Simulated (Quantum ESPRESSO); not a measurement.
# MnPd: which magnetic order is lowest, part 2 of 2

A self-consistent run ends on one state, which hangs on the start. Several orders of MnPd are started in Quantum ESPRESSO and their energies compared.

Quantum ESPRESSO 7.5; PBEsol; plane waves with GBRV 1.5 PBEsol potentials, no spin-orbit coupling.

So far, absolute magnetization (μB): step 2 (run 1, typed as ferro +) 4.43.

**4. Run 3 (antiferro q=(0,0,1/2) +−)**

The cell is doubled to 4 atoms to hold this order.

The input, pw.in:

```
&CONTROL
  calculation = 'scf'
  prefix = 'pwscf'
  outdir = './tmp'
  pseudo_dir = './pseudo'
  disk_io = 'nowf'
  tprnfor = .true.
  tstress = .true.
/
&SYSTEM
  ibrav = 0
  celldm(1) = 8
  nat = 4
  ntyp = 3
  ecutwfc = 40
  ecutrho = 280
  nbnd = 41
  occupations = 'smearing'
  smearing = 'fd'
  degauss = 0.00734986
  nspin = 2
  starting_magnetization(1) = 0.2333
  starting_magnetization(2) = -0.2333
  starting_magnetization(3) = 0
/
&ELECTRONS
  conv_thr = 8d-09
  electron_maxstep = 150
  mixing_beta = 0.3
/
ATOMIC_SPECIES
Mn1    54.9380 mn_pbesol_v1.5.uspp.F.UPF
Mn2    54.9380 mn_pbesol_v1.5.uspp.F.UPF
Pd    106.4200 pd_pbesol_v1.4.uspp.F.UPF
CELL_PARAMETERS alat
   0.6795927575685    0.0000000000000    0.0000000000000
   0.0000000000000    0.6795927575685    0.0000000000000
   0.0000000000000    0.0000000000000    1.6936670391958
ATOMIC_POSITIONS crystal
Mn1     0.0000000000    0.0000000000    0.0000000000
Mn2     0.0000000000    0.0000000000    0.5000000000
Pd      0.5000000000    0.5000000000    0.2500000000
Pd      0.5000000000    0.5000000000    0.7500000000
K_POINTS automatic
10 10 5 0 0 0
```

Command:

```
$ OMP_NUM_THREADS=1 mpirun -n 2 pw.x -nk 2 -in pw.in > pw.out
```

Output:

```text
     [... lines left out ...]
Program PWSCF v.7.5 starts
     [... lines left out ...]
     number of atoms/cell      =            4
     [... lines left out ...]
     number of electrons       =        62.00
     number of Kohn-Sham states=           41
     kinetic-energy cutoff     =      40.0000  Ry
     charge density cutoff     =     280.0000  Ry
     scf convergence threshold =      8.0E-09
     [... lines left out ...]
     16 Sym. Ops., with inversion, found
     [... lines left out ...]
     number of k points=    63  Fermi-Dirac smearing, width (Ry)=  0.0073
     [... lines left out ...]
     iteration # 14     ecut=    40.00 Ry     beta= 0.30
     [... lines left out ...]
     Magnetic moment per site  (integrated on atomic sphere of radius R)
     atom   1 (R=0.264)  charge= 13.5408  magn=  3.8653
     atom   2 (R=0.264)  charge= 13.5412  magn= -3.8654
     atom   3 (R=0.264)  charge= 14.3831  magn=  0.0000
     atom   4 (R=0.264)  charge= 14.3831  magn=  0.0000
     [... lines left out ...]
     the Fermi energy is    16.7706 ev
!    total energy              =    -819.46267986 Ry
     estimated scf accuracy    <          5.0E-09 Ry
     smearing contrib. (-TS)   =      -0.00673136 Ry
     [... lines left out ...]
     total magnetization       =     0.00 Bohr mag/cell
     absolute magnetization    =     8.31 Bohr mag/cell
     convergence has been achieved in  14 iterations
     [... lines left out ...]
     Total force =     0.000005     Total SCF correction =     0.000114
     [... lines left out ...]
          total   stress  (Ry/bohr**3)                   (kbar)     P=      -45.59
     [... lines left out ...]
```

It took 1.9 min on 2 MPI ranks of Arm Neoverse V1, shared host; peak memory 0.37 GiB.

Spin moment in the atom's sphere by atom:

| atom | spin moment in the atom's sphere (μB) |
| --- | --- |
| Mn1 | 3.87 |
| Mn2 | -3.87 |
| Pd3 | 0.00 |
| Pd4 | 0.00 |

Numbers from this step:

```yaml
smearing_term_ts: 0.09158 eV
pressure: -4.559 GPa
magnetization: 0 μB
absolute_magnetization: 8.314 μB
final_state: antiferromagnetic
```

**5. Run 4, typed as antiferro q=(1/2,1/2,1/2) +−**

The cell is doubled to 4 atoms to hold this order.

pw.in: that of step 4 with these lines changed.

```diff
@@ -35,11 +35,11 @@
 CELL_PARAMETERS alat
-   0.6795927575685    0.0000000000000    0.0000000000000
-   0.0000000000000    0.6795927575685    0.0000000000000
-   0.0000000000000    0.0000000000000    1.6936670391958
+   1.3591855151371    0.0000000000000    0.0000000000000
+   0.6795927575685    0.6795927575685    0.0000000000000
+   0.6795927575685    0.0000000000000    0.8468335195979
 ATOMIC_POSITIONS crystal
 Mn1     0.0000000000    0.0000000000    0.0000000000
-Mn2     0.0000000000    0.0000000000    0.5000000000
-Pd      0.5000000000    0.5000000000    0.2500000000
-Pd      0.5000000000    0.5000000000    0.7500000000
+Mn2     0.5000000000    0.0000000000    0.0000000000
+Pd      0.7500000000    0.5000000000    0.5000000000
+Pd      0.2500000000    0.5000000000    0.5000000000
 K_POINTS automatic
-10 10 5 0 0 0
+5 10 10 0 0 0
```

Output:

```text
     [... lines left out ...]
Program PWSCF v.7.5 starts
     [... lines left out ...]
     number of atoms/cell      =            4
     [... lines left out ...]
     number of electrons       =        62.00
     number of Kohn-Sham states=           41
     kinetic-energy cutoff     =      40.0000  Ry
     charge density cutoff     =     280.0000  Ry
     scf convergence threshold =      8.0E-09
     [... lines left out ...]
     16 Sym. Ops., with inversion, found
     [... lines left out ...]
     number of k points=    63  Fermi-Dirac smearing, width (Ry)=  0.0073
     [... lines left out ...]
     iteration # 13     ecut=    40.00 Ry     beta= 0.30
     [... lines left out ...]
     Magnetic moment per site  (integrated on atomic sphere of radius R)
     atom   1 (R=0.264)  charge= 13.5357  magn=  3.8160
     atom   2 (R=0.264)  charge= 13.5357  magn= -3.8160
     atom   3 (R=0.264)  charge= 14.3816  magn=  0.0000
     atom   4 (R=0.264)  charge= 14.3816  magn=  0.0000
     [... lines left out ...]
     the Fermi energy is    16.6566 ev
!    total energy              =    -819.49005802 Ry
     estimated scf accuracy    <          7.1E-09 Ry
     smearing contrib. (-TS)   =      -0.00437188 Ry
     [... lines left out ...]
     total magnetization       =    -0.00 Bohr mag/cell
     absolute magnetization    =     8.11 Bohr mag/cell
     convergence has been achieved in  13 iterations
     [... lines left out ...]
     Total force =     0.000000     Total SCF correction =     0.000000
     [... lines left out ...]
          total   stress  (Ry/bohr**3)                   (kbar)     P=      -73.04
     [... lines left out ...]
```

It took 2 min on 2 MPI ranks; peak memory 0.38 GiB; 3.9 min of CPU time.

Read from the output:

```
smearing term TS       : 0.05948 eV
pressure               : -7.304 GPa
magnetization          : 0 μB
absolute magnetization : 8.111 μB
final state            : antiferromagnetic
largest moment         : 3.816 μB
```

**6. Run 5 (no spin polarisation)**

The input, pw.in:

```
&CONTROL
  calculation = 'scf'
  prefix = 'pwscf'
  outdir = './tmp'
  pseudo_dir = './pseudo'
  disk_io = 'nowf'
  tprnfor = .true.
  tstress = .true.
/
&SYSTEM
  ibrav = 0
  celldm(1) = 8
  nat = 2
  ntyp = 2
  ecutwfc = 40
  ecutrho = 280
  nbnd = 23
  occupations = 'smearing'
  smearing = 'fd'
  degauss = 0.00734986
/
&ELECTRONS
  conv_thr = 4d-09
  electron_maxstep = 150
  mixing_beta = 0.3
/
ATOMIC_SPECIES
Mn     54.9380 mn_pbesol_v1.5.uspp.F.UPF
Pd    106.4200 pd_pbesol_v1.4.uspp.F.UPF
CELL_PARAMETERS alat
   0.6795927575685    0.0000000000000    0.0000000000000
   0.0000000000000    0.6795927575685    0.0000000000000
   0.0000000000000    0.0000000000000    0.8468335195979
ATOMIC_POSITIONS crystal
Mn      0.0000000000    0.0000000000    0.0000000000
Pd      0.5000000000    0.5000000000    0.5000000000
K_POINTS automatic
10 10 10 0 0 0
```

Output:

```text
     [... lines left out ...]
Program PWSCF v.7.5 starts
     [... lines left out ...]
     number of atoms/cell      =            2
     [... lines left out ...]
     number of electrons       =        31.00
     number of Kohn-Sham states=           23
     kinetic-energy cutoff     =      40.0000  Ry
     charge density cutoff     =     280.0000  Ry
     scf convergence threshold =      4.0E-09
     [... lines left out ...]
     16 Sym. Ops., with inversion, found
     [... lines left out ...]
     number of k points=   126  Fermi-Dirac smearing, width (Ry)=  0.0073
     [... lines left out ...]
     iteration # 13     ecut=    40.00 Ry     beta= 0.30
     [... lines left out ...]
     the Fermi energy is    16.2594 ev
!    total energy              =    -409.64080394 Ry
     estimated scf accuracy    <          7.3E-10 Ry
     smearing contrib. (-TS)   =      -0.01320052 Ry
     [... lines left out ...]
     convergence has been achieved in  13 iterations
     [... lines left out ...]
     Total force =     0.000000     Total SCF correction =     0.000000
     [... lines left out ...]
          total   stress  (Ry/bohr**3)                   (kbar)     P=     -259.07
     [... lines left out ...]
```

Wall time 24 s (2 MPI ranks); peak memory 0.19 GiB; 48 s of CPU time.

Numbers from this step:

```
smearing term TS : 0.1796 eV
pressure         : -25.91 GPa
final state      : non-magnetic (no spin polarisation)
```

**7. An input with a fault**

As a test, an input with a fault in it is run.

The input, pw.in:

```
&CONTROL
  calculation = 'scf'
  prefix = 'pwscf'
  outdir = './tmp'
  pseudo_dir = './pseudo'
  disk_io = 'nowf'
  tprnfor = .true.
  tstress = .true.
/
&SYSTEM
  ibrav = 0
  nat = 2
  ntyp = 2
  ecutwfc = 40
  ecutrho = 280
  nbnd = 24
  occupations = 'smearing'
  smearing = 'fd'
  degauss = 0.00734986
  nspin = 2
  starting_magnetization(1) = 0.2333
  starting_magnetization(2) = 0
/
&ELECTRONS
  conv_thr = 4d-09
  electron_maxstep = 100
  mixing_beta = 0.3
/
ATOMIC_SPECIES
Mn     54.9380 missing.upf
Pd    106.4200 pd_pbesol_v1.4.uspp.F.UPF
CELL_PARAMETERS angstrom
   2.8770000000    0.0000000000    0.0000000000
   0.0000000000    2.8770000000    0.0000000000
   0.0000000000    0.0000000000    3.5850000000
ATOMIC_POSITIONS crystal
Mn      0.0000000000    0.0000000000    0.0000000000
Pd      0.5000000000    0.5000000000    0.5000000000
K_POINTS automatic
10 10 10 0 0 0
```

Output:

```text
     [... lines left out ...]
Program PWSCF v.7.5 starts
     Error in routine readpp (1):
     file ./pseudo/missing.upf not found
 %%%%%%%%%%%%%%%%%%%%%%%%%%%%%%%%%%%%%%%%%%%%%%%%%%%%%%%%%%%%%%%%%%%%%%%%%%%%%%
     stopping ...
```

Wall time 0.75 s (2 MPI ranks); peak memory 0.05 GiB.

The input was rejected at the start.

The program's message: “readpp (1): file ./pseudo/missing.upf not found”

The fault put into the input: a potential file that isn't there.

**8. Energies of the orders**

An order is kept where moments of 0.15 μB or more survive with the typed signs; meshes match where a doubled cell samples the same k points as the first cell.

Orders:

| start | final state | typed order kept | energy over the lowest (meV a seeded atom) | largest site moment (μB) | net moment (μB a cell of the first run) | mesh matched | CPU time (s) |
| --- | --- | --- | --- | --- | --- | --- | --- |
| ferro + | ferromagnetic | yes | 172.2 | 3.873 | 4.348 | yes | 89.76 |
| antiferro q=(0,1/2,0) +- | antiferromagnetic | yes | 50.29 | 3.834 | 0 | yes | 367.7 |
| antiferro q=(0,0,1/2) +- | antiferromagnetic | yes | 186.2 | 3.865 | 0 | yes | 229.9 |
| antiferro q=(1/2,1/2,1/2) +- | antiferromagnetic | yes | 0 | 3.816 | 0 | yes | 234.4 |
| no spin polarisation | non-magnetic | - | 1418 | 0 | 0 | yes | 48.02 |

**9. Results**

```yaml
lowest_state_found: antiferromagnetic (from antiferro q=(1/2,1/2,1/2) +-)
largest_site_moment: 3.82 μB
next_state_with_moments: antiferromagnetic, 50.3 meV a seeded atom higher
state_without_moments: 1418 meV a seeded atom higher
```

In words: Forming the moments gains more than four times the spread of the orders, as local moments do. Only these 5 starts were compared; other wavevectors, canted and longer-period orders were not. Energies are free energies at an electronic temperature of 1160 K, which lowers moments and differences where the moments are itinerant.

[Logs and program files are shortened in this print: banners, set-up blocks, solver, clock and traceback lines can be left out without a mark of their own.]

[Logs are printed without paths, hosts, clocks, repeated set-up lines and the standing remarks that a program may print on its own settings, such as how far it seeks lower states.]

[Hosts, paths, dates, database ids (printed as entryN), source tags and the programs' standing remarks are cut or masked in the printed files.]

[Where a cell is said to come from a database of computed structures, the database is the Materials Project.]
